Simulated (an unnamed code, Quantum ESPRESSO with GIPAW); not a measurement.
# AlPO4 (Berlinite): relaxing the structure ahead of an NMR calculation, part 2 of 2

Shieldings are sensitive to bond lengths. How much do they change when the atoms of AlPO4 (Berlinite) are relaxed?

DFT, PBEsol, plane-wave PAW, default files, scalar-relativistic, relaxation.

So far. Step 2 (A first single point): Forces of up to 0.54 eV/Å remain, so this geometry is not at rest at this level. At 4.2 GPa the cell is away from the equilibrium volume of this level: left free, it would expand.

## Step 3: Relaxing the atoms

The atoms that the input leaves free are moved downhill until their forces fall under the threshold; the cell stays fixed.

Contents of input.yaml:

```yaml
crystal:
  lattice:
    - [4.9438, 0.0, 0.0]
    - [-2.4719, 4.2814563912, 0.0]
    - [0.0, 0.0, 10.9498]
  atoms:
    - { symbol: P, position: [0.5331, 0.5331, 0.0] }
    - { symbol: P, position: [0.0, 0.4669, 0.3333333333] }
    - { symbol: P, position: [0.4669, 0.0, 0.6666666667] }
    - { symbol: Al, position: [0.53354, 0.53354, 0.5] }
    - { symbol: Al, position: [0.0, 0.46646, 0.8333333333] }
    - { symbol: Al, position: [0.46646, 0.0, 0.1666666667] }
    - { symbol: O, position: [0.15808, 0.74259, 0.7171498333] }
    - { symbol: O, position: [0.84192, 0.58451, 0.9495168333] }
    - { symbol: O, position: [0.58451, 0.84192, 0.0504831667] }
    - { symbol: O, position: [0.74259, 0.15808, 0.2828501667] }
    - { symbol: O, position: [0.25741, 0.41549, 0.3838165] }
    - { symbol: O, position: [0.41549, 0.25741, 0.6161835] }
    - { symbol: O, position: [0.1245, 0.70813, 0.2307898333] }
    - { symbol: O, position: [0.8755, 0.58363, 0.4358768333] }
    - { symbol: O, position: [0.58363, 0.8755, 0.5641231667] }
    - { symbol: O, position: [0.70813, 0.1245, 0.7692101667] }
    - { symbol: O, position: [0.29187, 0.41637, 0.8974565] }
    - { symbol: O, position: [0.41637, 0.29187, 0.1025435] }
kpoints:
  mp_grid: { grid: [4, 4, 2] }
scf:
  occupations: { method: fixed }
hamiltonian:
  xc: pbesol
relax:
  f_tol: 0.015
  max_steps: 80
output:
  forces: true
```

The run is started by

```
$ dft run input.yaml --threads 8 --pin off --max-ram 16384MiB --backend cpu --events-out ev --progress --plain --runs-dir out
```

Numbers of over 12 decimals in the logs are rounded to 6 here.

The program printed:

```text
[...]
Crystal: 18 atoms, lattice volume = 231.771 Å³
Basis set: ecut = 420 eV, 4543 PW (Γ), exchange–correlation on 72×72×150 points (8 copies of the dense FFT grid, shifted against one another)
Bands: 66, of which v1, the nominal top of the filled ones, is band 48 counted from 1 (47 counted from 0)
Symmetry: 6 space group operations
[...]
k-points: 8 of 32 (time reversal used)
[...]
SCF iter   1: F=—  HF=-10541.437591 eV  |F-HF|=—  |Δ(HF+E_count)|=         —  Δρ=1.13e-2  dr2=2.21e-1  ethr=1.77e-3  ⟨swp⟩=5.5  Hψ=2179  notcnv=0  defer=124
[...]
SCF iter   6: F=-10541.376236 eV  HF=-10541.376236 eV  |F-HF|=5.10e-7  |Δ(HF+E_count)|=   7.22e-6  Δρ=3.40e-5  dr2=2.09e-6  ethr=5.86e-9  ⟨swp⟩=5.0  Hψ=1747  notcnv=0
SCF 1 converged in 6 iterations: F = -10541.376236 eV  dr2 = 2.09e-6
[...]
relax step   1: F+E_penalty+E_count = -10541.37623557 eV  Δ(F+E_penalty+E_count) = +0.000e0 eV  max|allowed force component| = 5.246e-1 eV/Å  Δτ_max = 0.0000 Å  (6 SCF iters, dr2 threshold 5.63e-6 eV, accepted)
[...]
relax step   2: F+E_penalty+E_count = -10541.40171055 eV  Δ(F+E_penalty+E_count) = -2.547e-2 eV  max|allowed force component| = 3.266e-1 eV/Å  Δτ_max = 0.0094 Å  (4 SCF iters, dr2 threshold 1.72e-5 eV, accepted)
[...]
relax step   3: F+E_penalty+E_count = -10541.43352803 eV  Δ(F+E_penalty+E_count) = -3.182e-2 eV  max|allowed force component| = 9.599e-2 eV/Å  Δτ_max = 0.0283 Å  (6 SCF iters, dr2 threshold 6.67e-6 eV, accepted)
[...]
relax step   4: F+E_penalty+E_count = -10541.43573181 eV  Δ(F+E_penalty+E_count) = -2.204e-3 eV  max|allowed force component| = 7.303e-2 eV/Å  Δτ_max = 0.0062 Å  (5 SCF iters, dr2 threshold 7.96e-7 eV, accepted)
[...]
relax step   5: F+E_penalty+E_count = -10541.43793819 eV  Δ(F+E_penalty+E_count) = -2.206e-3 eV  max|allowed force component| = 2.091e-2 eV/Å  Δτ_max = 0.0086 Å  (6 SCF iters, dr2 threshold 4.61e-7 eV, accepted)
[...]
relax step   6: F+E_penalty+E_count = -10541.43796552 eV  Δ(F+E_penalty+E_count) = -2.733e-5 eV  max|allowed force component| = 2.300e-3 eV/Å  Δτ_max = 0.0006 Å  (4 SCF iters, accepted)
SCF converged after 4 iterations
Free energy (F): -10541.437966 eV
[...]
Internal energy: -10541.437966 eV  (E = F + TS)
E sigma→0 (E₀):  -10541.437966 eV
Fermi energy:    2.182935 eV
[...]
--- Forces (eV/Å), atoms counted from 1 ---
  atom   1  P      0.00114996     0.00199178     0.00000000
  atom   2  P      0.00114996    -0.00199178    -0.00000000
  atom   3  P     -0.00229991     0.00000000    -0.00000000
  atom   4  Al    -0.00041015    -0.00071040     0.00000000
  atom   5  Al    -0.00041015     0.00071040    -0.00000000
  atom   6  Al     0.00082031     0.00000000     0.00000000
  atom   7  O      0.00060059     0.00056287    -0.00001646
  atom   8  O     -0.00078776    -0.00023869     0.00001646
  atom   9  O      0.00018717    -0.00080157    -0.00001646
  atom  10  O      0.00018717     0.00080157     0.00001646
  atom  11  O     -0.00078776     0.00023869    -0.00001646
  atom  12  O      0.00060059    -0.00056287     0.00001646
  atom  13  O     -0.00026967    -0.00003840    -0.00052412
  atom  14  O      0.00016809     0.00021434     0.00052412
  atom  15  O      0.00010158     0.00025274    -0.00052412
  atom  16  O      0.00010158    -0.00025274     0.00052412
  atom  17  O      0.00016809    -0.00021434    -0.00052412
  atom  18  O     -0.00026967     0.00003840     0.00052412
  max |Σ_I F_I| component: 2.83e-16 eV/Å
--- Relaxed structure (6 steps of the walk, 6 accepted, 0 SCFs on fresh bases) ---
  F+E_penalty+E_count = -10541.43796552 eV   max|allowed force component| = 2.300e-3 eV/Å
  atoms:
    - { symbol: P, position: [0.536169, 0.536169, 0] }
    - { symbol: P, position: [-2.7755575615628914e-17, 0.463831, 0.333333] }
    - { symbol: P, position: [0.463831, 0, 0.666667] }
    - { symbol: Al, position: [0.536029, 0.536029, 0.5] }
    - { symbol: Al, position: [-8.326672684688674e-17, 0.463971, 0.833333] }
    - { symbol: Al, position: [0.463971, 0, 0.166667] }
    - { symbol: O, position: [0.149945, 0.737567, 0.714830] }
    - { symbol: O, position: [0.850055, 0.587623, 0.951837] }
    - { symbol: O, position: [0.587623, 0.850055, 0.048163] }
    - { symbol: O, position: [0.737567, 0.149945, 0.285170] }
    - { symbol: O, position: [0.262433, 0.412377, 0.381497] }
    - { symbol: O, position: [0.412377, 0.262433, 0.618503] }
    - { symbol: O, position: [0.117478, 0.703240, 0.228788] }
    - { symbol: O, position: [0.882522, 0.585762, 0.437879] }
    - { symbol: O, position: [0.585762, 0.882522, 0.562121] }
    - { symbol: O, position: [0.703240, 0.117478, 0.771212] }
    - { symbol: O, position: [0.296760, 0.414238, 0.895455] }
    - { symbol: O, position: [0.414238, 0.296760, 0.104545] }
```

Run time: 4.8 s. Hardware: 8 threads of Arm Neoverse V2, shared host; peak memory 0.72 GiB.

Step by step:

| step | energy less that of the first step (eV) | largest force component (eV/Å) |
| --- | --- | --- |
| 1 | 0.0000 | 0.5246 |
| 2 | -0.0255 | 0.3266 |
| 3 | -0.0573 | 0.0960 |
| 4 | -0.0595 | 0.0730 |
| 5 | -0.0617 | 0.0209 |
| 6 | -0.0617 | 0.0023 |

The run keeps the 6 symmetry operations that it works with, so distortions that break them were not tested.

The atoms that moved most (Å):

| atom | dx | dy | dz | length |
| --- | --- | --- | --- | --- |
| O8 | 0.033 | 0.013 | 0.025 | 0.043 |
| O9 | -0.005 | 0.035 | -0.025 | 0.043 |
| O11 | 0.033 | -0.013 | -0.025 | 0.043 |
| O12 | -0.028 | 0.022 | 0.025 | 0.043 |
| O7 | -0.028 | -0.022 | -0.025 | 0.043 |
| O10 | -0.005 | -0.035 | 0.025 | 0.043 |
| O15 | -0.007 | 0.030 | -0.022 | 0.038 |
| O14 | 0.029 | 0.009 | 0.022 | 0.038 |

The relaxed structure:

```
P Al O
1.0
     4.94380    0.00000    0.00000
    -2.47190    4.28146    0.00000
     0.00000    0.00000   10.94980
P Al O
3 3 12
Cartesian
  1.3254 2.2956 0.0000
  -1.1465 1.9859 3.6499
  2.2931 0.0000 7.2999
  1.3250 2.2950 5.4749
  -1.1469 1.9865 9.1248
  2.2938 0.0000 1.8250
  -1.0819 3.1579 7.8272
  2.7500 2.5159 10.4224
  0.8038 3.6395 0.5274
  3.2757 0.6420 3.1226
  0.2781 1.7656 4.1773
  1.3900 1.1236 6.7725
  -1.1576 3.0109 2.5052
  2.9151 2.5079 4.7947
  0.7144 3.7785 6.1551
  3.1863 0.5030 8.4446
  0.4432 1.7735 9.8051
  1.3143 1.2706 1.1447
```

The relaxation ends 3.4 meV an atom lower, with a largest force component of 0.0023 eV/Å.

## Step 4: Shieldings on the relaxed structure

The current that a uniform magnetic field induces gives the shielding at each nucleus.

pw.x and gipaw.x (a patched development version of Quantum ESPRESSO), PBEsol, 55 Ry, mesh 4×4×2.

Contents of nmr.in:

```
&inputgipaw
  job = 'nmr'
  prefix = 'x'
  tmp_dir = './tmp/'
  restart_mode = 'from_scratch'
  verbosity = 'low'
  q_gipaw = 0.01
  spline_ps = .true.
  conv_threshold = 1.0d-14
  use_nmr_macroscopic_shape = .false.
  pawproj(1) = .true.
  pawproj(2) = .true.
  pawproj(3) = .true.
/
```

The run is started by

```
$ mpirun -np 8 gipaw.x -in nmr.in > nmr.out
```

The program printed:

```text
[a note of our patched build left out]

     Parallelizing q-star over 1 images

     IMPORTANT: XC functional enforced from input :
     Exchange-correlation= PBESOL
                           (   1   4  10   8   0   0   0)
     Any further DFT definition will be discarded
     Please, verify this is what you really want

     Check: negative core charge=   -0.000003
     scalapack distributed-memory algorithm (size of sub-group:  2*  2 procs)
[...]
WARNING: some symmetry operations do not permute x, y and z, so the susceptibility and the shape term are
     wrong: all shieldings move alike (in wurtzite BN nosym gave 13 and 6 ppm more at 3 and 6 points an axis).
     Run pw.x with nosym, and raise the mesh until the susceptibility stays

     alpha_pv=     40.4778 eV

     spline_ps is .false., expect some extrapolation errors

     q-space interpolation up to    66.00 Rydberg

     GIPAW job: nmr
     NMR macroscopic correction: no
[...]
Computing the magnetic susceptibility     isolve=0    ethr=  0.1000E-13
     Starting from scratch
[...]
Atom  8  O   pos: (  0.556244  0.508896  2.108180)  Total sigma:         179.70
[...]
Atom  9  O   pos: (  0.162595  0.736169  0.106675)  Total sigma:         179.70
[...]
Atom 10  O   pos: (  0.662595  0.129856  0.631610)  Total sigma:         179.70
[...]
Atom 11  O   pos: (  0.056244  0.357129  0.844960)  Total sigma:         179.70
[...]
Atom 12  O   pos: (  0.281161  0.227273  1.369895)  Total sigma:         179.70
[...]
Atom 13  O   pos: ( -0.234142  0.609023  0.506733)  Total sigma:         178.15
[...]
O      13    anisotropy:     82.99    eta:    0.0966
[...]
Atom 14  O   pos: (  0.589641  0.507284  0.969837)  Total sigma:         178.15
[...]
Atom 15  O   pos: (  0.144501  0.764286  1.245018)  Total sigma:         178.15
[...]
Atom 16  O   pos: (  0.644501  0.101739  1.708122)  Total sigma:         178.15
[...]
Atom 17  O   pos: (  0.089641  0.358741  1.983303)  Total sigma:         178.15
[...]
Atom 18  O   pos: (  0.265858  0.257002  0.231552)  Total sigma:         178.15
[...]
```

Before and after:

| site | atom no. | mean bond before (Å) | after (Å) | σ_iso before (ppm) | after (ppm) |
| --- | --- | --- | --- | --- | --- |
| P | 1 | 1.523 | 1.536 | 305.6 | 298.6 |
| Al | 4 | 1.735 | 1.746 | 507.0 | 507.3 |
| O(1) | 7 | 1.630 | 1.642 | 185.1 | 179.7 |
| O(2) | 13 | 1.628 | 1.640 | 183.6 | 178.1 |

## Step 5: Outcome

| Property | Result |
| --- | --- |
| σ_iso of P | 298.6 ppm |
| σ_iso of Al | 507.3 ppm |
| σ_iso of O(1) | 179.7 ppm |
| σ_iso of O(2) | 178.1 ppm |

What this shows: The largest change of shielding is -7.0 ppm, on P. The largest move of an atom is 0.043 Å in the cell's frame. In PBE checks against another PAW code, field gradients made this way came out 2 to 6 % larger on O (three silicas and corundum) and 10 % smaller on Al (corundum alone). This build of gipaw.x prints that it is not audited and that its numbers are no references by themselves. The session's other runs are not shown; 0 of its 13 runs failed.

[Banner, clock, file and message-heading lines were taken out of the pw.x and gipaw.x logs.]

[Logs are printed without paths, hosts, clocks, repeated set-up lines and the standing remarks that a program may print on its own settings, such as how far it seeks lower states.]

[Hosts, paths, dates, database ids (printed as entryN), source tags and the programs' standing remarks are cut or masked in the printed files.]

[This study's Quantum ESPRESSO runs used a patched development version (8.0dev).]
